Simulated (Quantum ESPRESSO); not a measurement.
# The (110) face of bcc Rb (4-atom slab): surface electronic structure, part 8 of 9

Aim: the bands that angle-resolved photoemission would see on the (110) face of bcc Rb (4-atom slab), and the vacuum level.

Quantum ESPRESSO 7.5; DFT, PBEsol, plane waves, ultrasoft GBRV pseudopotentials, scalar-relativistic (the session's first sound run).

So far, work function, upper face (eV): step 7 (planar potential and vacuum level) 2.28.

## Step 10: With LDA: self-consistent run

This step: DFT, LDA, plane waves, ultrasoft GBRV pseudopotentials, scalar-relativistic (Quantum ESPRESSO 7.5).

The run is repeated with LDA on the same cell, to see how much the levels hang on the functional.

The input, scf.in:

```
&control
  calculation = 'scf'
  prefix = 'pes'
  outdir = './tmp'
  pseudo_dir = './pp'
  tprnfor = .true.
/
&system
  ibrav = 0
  nat = 4
  ntyp = 1
  ecutwfc = 40.0
  ecutrho = 200.0
  occupations = 'smearing'
  nbnd = 36
  smearing = 'fd'
  degauss = 0.00367
/
&electrons
  conv_thr = 4e-09
  mixing_beta = 0.3
  electron_maxstep = 120
  mixing_mode = 'local-TF'
/
ATOMIC_SPECIES
Rb 85.4678 rb_lda_v1.uspp.F.UPF
CELL_PARAMETERS angstrom
 4.854072150 0.000000000 0.000000000
 -6.472094580 4.576462910 0.000000000
 0.000000000 0.000000000 27.889998680
ATOMIC_POSITIONS crystal
Rb 0.000000000 0.000000000 0.713158850
Rb -0.000000200 0.500000000 0.571052950
Rb 0.000000000 0.000000000 0.428947070
Rb -0.000000200 0.500000000 0.286841160
K_POINTS automatic
14 14 1 0 0 0
```

The run is started by

```sh
$ OMP_NUM_THREADS=1 mpirun -n 8 pw.x -nk 8 -in scf.in > scf.out
```

Log:

```text
[banner, memory and clock lines left out]
Program PWSCF v.7.5 starts

          URL

     Message from routine setup:
     using ibrav=0 with symmetry is DISCOURAGED, use correct ibrav instead

     G-vector sticks info

     bravais-lattice index     =            0
     lattice parameter (alat)  =       9.1729  a.u.
     unit-cell volume          =    4181.0106 (a.u.)^3
     number of atoms/cell      =            4
     number of atomic types    =            1
     number of electrons       =        36.00
     number of Kohn-Sham states=           36
     kinetic-energy cutoff     =      40.0000  Ry
     charge density cutoff     =     200.0000  Ry
     scf convergence threshold =      4.0E-09
     mixing beta               =       0.3000
     number of iterations used =            8  local-TF  mixing
     Exchange-correlation= SLA  PZ   NOGX NOGC
                           (   1   1   0   0   0   0   0)

     celldm(1)=   9.172867  celldm(2)=   0.000000  celldm(3)=   0.000000
     celldm(4)=   0.000000  celldm(5)=   0.000000  celldm(6)=   0.000000

     crystal axes: (cart. coord. in units of alat)
               a(1) = (   1.000000   0.000000   0.000000 )
               a(2) = (  -1.333333   0.942809   0.000000 )
               a(3) = (   0.000000   0.000000   5.745691 )

     reciprocal axes: (cart. coord. in units 2 pi/alat)
               b(1) = (  1.000000  1.414213 -0.000000 )
               b(2) = (  0.000000  1.060660  0.000000 )
               b(3) = (  0.000000 -0.000000  0.174043 )

     PseudoPot. # 1 for Rb read from file:
     ./pp/rb_lda_v1.uspp.F.UPF
     Pseudo is Ultrasoft + core correction, Zval =  9.0
     Generated by new atomic code, or converted to UPF format
     Using radial grid of  881 points,  6 beta functions with:
                l(1) =   0
                l(2) =   0
                l(3) =   1
                l(4) =   1
                l(5) =   2
                l(6) =   2
     Q(r) pseudized with  8 coefficients,  rinner =    1.900   1.900   1.900
                                                       1.900   1.900

     atomic species   valence    mass     pseudopotential
     Rb                9.00    85.46780     Rb( 1.00)

      4 Sym. Ops., with inversion, found ( 2 have fractional translation)

   Cartesian axes

     site n.     atom                  positions (alat units)
         1        Rb     tau(   1) = (   0.0000000   0.0000000   4.0975904  )
         2        Rb     tau(   2) = (  -0.6666667   0.4714045   3.2810938  )
         3        Rb     tau(   3) = (   0.0000000   0.0000000   2.4645973  )
         4        Rb     tau(   4) = (  -0.6666667   0.4714045   1.6481007  )

     number of k points=   100  Fermi-Dirac smearing, width (Ry)=  0.0037

     Number of k-points >= 100: set verbosity='high' to print them.

     Dense  grid:   199847 G-vectors     FFT dimensions: (  45,  72, 240)

     Smooth grid:   143007 G-vectors     FFT dimensions: (  40,  64, 216)

     Initial potential from superposition of free atoms

     starting charge      33.9825, renormalised to      36.0000

     negative rho (up, down):  2.700E-01 0.000E+00
     Starting wfcs are   40 randomized atomic wfcs

     per-process dynamical memory:   265.2 Mb

     Self-consistent Calculation

     iteration #  1     ecut=    40.00 Ry     beta= 0.30
     Davidson diagonalization with overlap
     ethr =  1.00E-02,  avg # of iterations =  6.5

     negative rho (up, down):  2.585E-01 0.000E+00

     total energy              =    -213.23838174 Ry
     estimated scf accuracy    <       0.60941731 Ry

     iteration #  2     ecut=    40.00 Ry     beta= 0.30
     Davidson diagonalization with overlap
     ethr =  1.69E-03,  avg # of iterations =  1.4

     negative rho (up, down):  2.219E-01 0.000E+00

     total energy              =    -212.90748349 Ry
     estimated scf accuracy    <       0.44871128 Ry

     iteration #  3     ecut=    40.00 Ry     beta= 0.30
     Davidson diagonalization with overlap
     ethr =  1.25E-03,  avg # of iterations =  2.2

     negative rho (up, down):  2.277E-01 0.000E+00

     total energy              =    -213.04441500 Ry
     estimated scf accuracy    <       0.07011945 Ry

     iteration #  4     ecut=    40.00 Ry     beta= 0.30
     Davidson diagonalization with overlap
     ethr =  1.95E-04,  avg # of iterations =  5.5

     negative rho (up, down):  2.683E-01 0.000E+00

     total energy              =    -213.02427506 Ry
     estimated scf accuracy    <       0.05137708 Ry

     iteration #  5     ecut=    40.00 Ry     beta= 0.30
     Davidson diagonalization with overlap
     ethr =  1.43E-04,  avg # of iterations =  2.1

     negative rho (up, down):  2.840E-01 0.000E+00

     total energy              =    -213.03053975 Ry
     estimated scf accuracy    <       0.00503965 Ry

     iteration #  6     ecut=    40.00 Ry     beta= 0.30
     Davidson diagonalization with overlap
     ethr =  1.40E-05,  avg # of iterations =  7.0

     negative rho (up, down):  2.759E-01 0.000E+00

     total energy              =    -213.02847735 Ry
     estimated scf accuracy    <       0.00314787 Ry

     iteration #  7     ecut=    40.00 Ry     beta= 0.30
     Davidson diagonalization with overlap
     ethr =  8.74E-06,  avg # of iterations =  8.9

     negative rho (up, down):  2.666E-01 0.000E+00

     total energy              =    -213.02948547 Ry
     estimated scf accuracy    <       0.00222579 Ry

     iteration #  8     ecut=    40.00 Ry     beta= 0.30
     Davidson diagonalization with overlap
     ethr =  6.18E-06,  avg # of iterations =  1.8

     negative rho (up, down):  2.583E-01 0.000E+00

     total energy              =    -213.02859801 Ry
     estimated scf accuracy    <       0.00103319 Ry

     iteration #  9     ecut=    40.00 Ry     beta= 0.30
     Davidson diagonalization with overlap
     c_bands:  1 eigenvalues not converged
     c_bands:  1 eigenvalues not converged
     ethr =  2.87E-06,  avg # of iterations = 11.0

     negative rho (up, down):  2.556E-01 0.000E+00

     total energy              =    -213.02899721 Ry
     estimated scf accuracy    <       0.00036872 Ry

     iteration # 10     ecut=    40.00 Ry     beta= 0.30
     Davidson diagonalization with overlap
     ethr =  1.02E-06,  avg # of iterations =  9.6

     negative rho (up, down):  2.555E-01 0.000E+00

     total energy              =    -213.02871510 Ry
     estimated scf accuracy    <       0.00044247 Ry

     iteration # 11     ecut=    40.00 Ry     beta= 0.30
     Davidson diagonalization with overlap
     ethr =  1.02E-06,  avg # of iterations =  6.7

     negative rho (up, down):  2.552E-01 0.000E+00

     total energy              =    -213.02881632 Ry
     estimated scf accuracy    <       0.00001620 Ry

     iteration # 12     ecut=    40.00 Ry     beta= 0.30
     Davidson diagonalization with overlap
     ethr =  4.50E-08,  avg # of iterations =  2.2

     negative rho (up, down):  2.541E-01 0.000E+00

     total energy              =    -213.02881553 Ry
     estimated scf accuracy    <       0.00000513 Ry

     iteration # 13     ecut=    40.00 Ry     beta= 0.30
     Davidson diagonalization with overlap
     ethr =  1.43E-08,  avg # of iterations =  2.0

     negative rho (up, down):  2.542E-01 0.000E+00

     total energy              =    -213.02881672 Ry
     estimated scf accuracy    <       0.00000012 Ry

     iteration # 14     ecut=    40.00 Ry     beta= 0.30
     Davidson diagonalization with overlap
     ethr =  3.39E-10,  avg # of iterations =  2.0

     negative rho (up, down):  2.543E-01 0.000E+00

     total energy              =    -213.02881684 Ry
     estimated scf accuracy    <       0.00000003 Ry

     iteration # 15     ecut=    40.00 Ry     beta= 0.30
     Davidson diagonalization with overlap
     ethr =  7.20E-11,  avg # of iterations =  2.4

     negative rho (up, down):  2.542E-01 0.000E+00

     End of self-consistent calculation

     Number of k-points >= 100: set verbosity='high' to print the bands.

     the Fermi energy is     0.0946 ev

!    total energy              =    -213.02881685 Ry
     estimated scf accuracy    <          2.4E-09 Ry
     smearing contrib. (-TS)   =      -0.00230408 Ry
     internal energy E=F+TS    =    -213.02651276 Ry

     The total energy is F=E-TS. E is the sum of the following terms:
     one-electron contribution =    -464.86774458 Ry
     hartree contribution      =     232.81254501 Ry
     xc contribution           =     -51.66098416 Ry
     ewald contribution        =      70.68967096 Ry

     convergence has been achieved in  15 iterations

     negative rho (up, down):  2.542E-01 0.000E+00

     Forces acting on atoms (cartesian axes, Ry/au):

     atom    1 type  1   force =     0.00000000    0.00000000   -0.00209349
     atom    2 type  1   force =     0.00000000    0.00000000    0.00017414
     atom    3 type  1   force =     0.00000000    0.00000000   -0.00017414
     atom    4 type  1   force =     0.00000000    0.00000000    0.00209349

     Total force =     0.002971     Total SCF correction =     0.000080

     XML data file, charge density, pseudopotentials, collected wavefunctions

                                        0.00s GPU  (    1133 calls)
```

The job ended after 11 min (8 MPI ranks of Arm Neoverse N1, shared host).

Numbers from this step:

| Property | Result |
| --- | --- |
| free energy | -2898.4047 eV |
| Fermi energy | 0.09460 eV |

## Step 11: With LDA: planar potential

pp.x writes the bare plus Hartree potential and average.x takes its planar mean, whose flat part in the vacuum is the vacuum level.

The input, pp.in:

```
&inputpp
  prefix = 'pes'
  outdir = './tmp'
  filplot = 'v.dat'
  plot_num = 11
/
```

The input, average.in:

```
1
v.dat
1.0
400
3
3.779
```

The run is started by

```sh
$ OMP_NUM_THREADS=1 pp.x -in pp.in > pp.out
$ OMP_NUM_THREADS=1 average.x < average.in > average.out
```

Log:

```text
[banner, memory and clock lines left out]
Program POST-PROC v.7.5 starts

          URL

     ./tmp/pes.save/

     IMPORTANT: XC functional enforced from input :
     Exchange-correlation= PZ
                           (   1   1   0   0   0   0   0)
     Any further DFT definition will be discarded
     Please, verify this is what you really want

     G-vector sticks info

     negative rho (up, down):  2.542E-01 0.000E+00

     Calling punch_plot, plot_num =  11
     Writing data to file  v.dat
     Message from routine chdens:
     namelist plot not found or invalid, exiting
```

Wall time 3.6 s (1 MPI rank).

This step gave:

- work function, upper face: 2.413 eV
- work function, lower face: 2.413 eV

From the Fermi level. Table of planar mean, electrostatic potential by z:

z (Å), planar mean, electrostatic potential (eV) and a bar from the least value:
```
        0       2.41 ##############################
        1       2.41 ##############################
        2       2.41 ##############################
        3       2.41 ##############################
        4       2.39 ##############################
        5       2.29 ##############################
        6       1.89 #############################
        7       0.15 ########################
        8      -8.46 
        9       0.48 #########################
       10       2.03 #############################
       11       0.29 ########################
       12      -8.35 
       13       0.61 #########################
       14       2.02 #############################
       15       0.14 ########################
       16      -8.24 #
       17       0.73 #########################
       18       2.03 #############################
       19      -0.06 #######################
       20      -8.20 #
       21       0.53 #########################
       22       1.97 #############################
       23       2.31 ##############################
       24       2.39 ##############################
       25       2.41 ##############################
       26       2.41 ##############################
       27       2.41 ##############################
```

Between step 7 and this run (LDA ultrasoft GBRV and potentials gbrv-LDA-1.5) the value for the work function, upper face moves from 2.28 eV to 2.41 eV (+6 %).

(Continued in part 9 of 9.)

[Logs are printed without paths, hosts, clocks, repeated set-up lines and the standing remarks that a program may print on its own settings, such as how far it seeks lower states.]

[Hosts, paths, dates, database ids (printed as entryN), source tags and the programs' standing remarks are cut or masked in the printed files.]

[Maps of the electrostatic potential energy from the unnamed code leave out the sawtooth potential of an applied field or a dipole correction, so their vacuum need not be flat; work functions include it.]
